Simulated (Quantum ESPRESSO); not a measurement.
# BaF2 (Frankdicksonite): electronic free energy of the static lattice less the lowest against volume, fitted and tested on a withheld row

System: BaF2 (Frankdicksonite), 1 Ba and 2 F in the cell, space group Fm-3m. From the study “BaF2 (Frankdicksonite): phonon frequency against volume, with a fit”.

Method: DFT LDA, scalar-relativistic, plane waves, JTH PAW pseudopotentials (Quantum ESPRESSO 7.5). Settings shared by all rows: cutoff 60 Ry, 8×8×8 k-mesh, fixed occupations, SCF threshold 1.00e-12 Ry.

Each row is one run; the cell is scaled evenly and the fractional positions agree within 0.0002.

The table, with one value held back (times on 4 MPI ranks of Intel Xeon Platinum 8488C (Sapphire Rapids), shared host):

```csv
volume (Å³/atom),electronic free energy of the static lattice less the lowest (meV/atom),time
17.596,17.42,12 s
18.158,?,14 s
18.719,0.00,14 s
19.281,3.22,15 s
19.843,12.77,21 s
```

**Question.** Choose a law, fit it, and give the withheld electronic free energy of the static lattice less the lowest (volume = 18.158 Å³/atom).

**Law.** Energy against volume follows the Birch–Murnaghan form, which is a polynomial in the Eulerian strain: second order (which fixes B′ at 4), a parabola in t = (V/18.719)^(−2/3) − 1. In symbols, E = c0 + c1 t + c2 t², with electronic free energy of the static lattice less the lowest in meV/atom.

**Fit.** Least squares on 4 rows gives c0 = 0.029392, c1 = 20.6341 and c2 = 9315.88.

```
volume (Å³/atom)          t  computed     fit  computed − fit
          17.596   0.042107     17.42  17.416           0.004
          18.719          0      0.00   0.029          -0.029
          19.281  -0.019528      3.22   3.179           0.041
          19.843  -0.038129     12.77  12.786          -0.016
```

The slope vanishes at t = -0.001107, so the minimum lies at V = 18.719 × (1 + t)^(−3/2) = 18.75 Å³/atom. There B = V d²E/dV² = (4/9)(1 + t)² (d²E/dt²) / V = 70.6 GPa.

**Prediction.** At volume = 18.158 Å³/atom, t = 0.020492, so the law predicts 4.364 meV/atom. The computed value is 4.24 meV/atom, 0.124 below the prediction. The row lies between fitted rows, so this is an interpolation.

[Host names and launcher messages were left out of these logs when they were recorded.]

[Logs are printed without paths, hosts, clocks, repeated set-up lines and the standing remarks that a program may print on its own settings, such as how far it seeks lower states.]

[Hosts, paths, dates, database ids (printed as entryN), source tags and the programs' standing remarks are cut or masked in the printed files.]
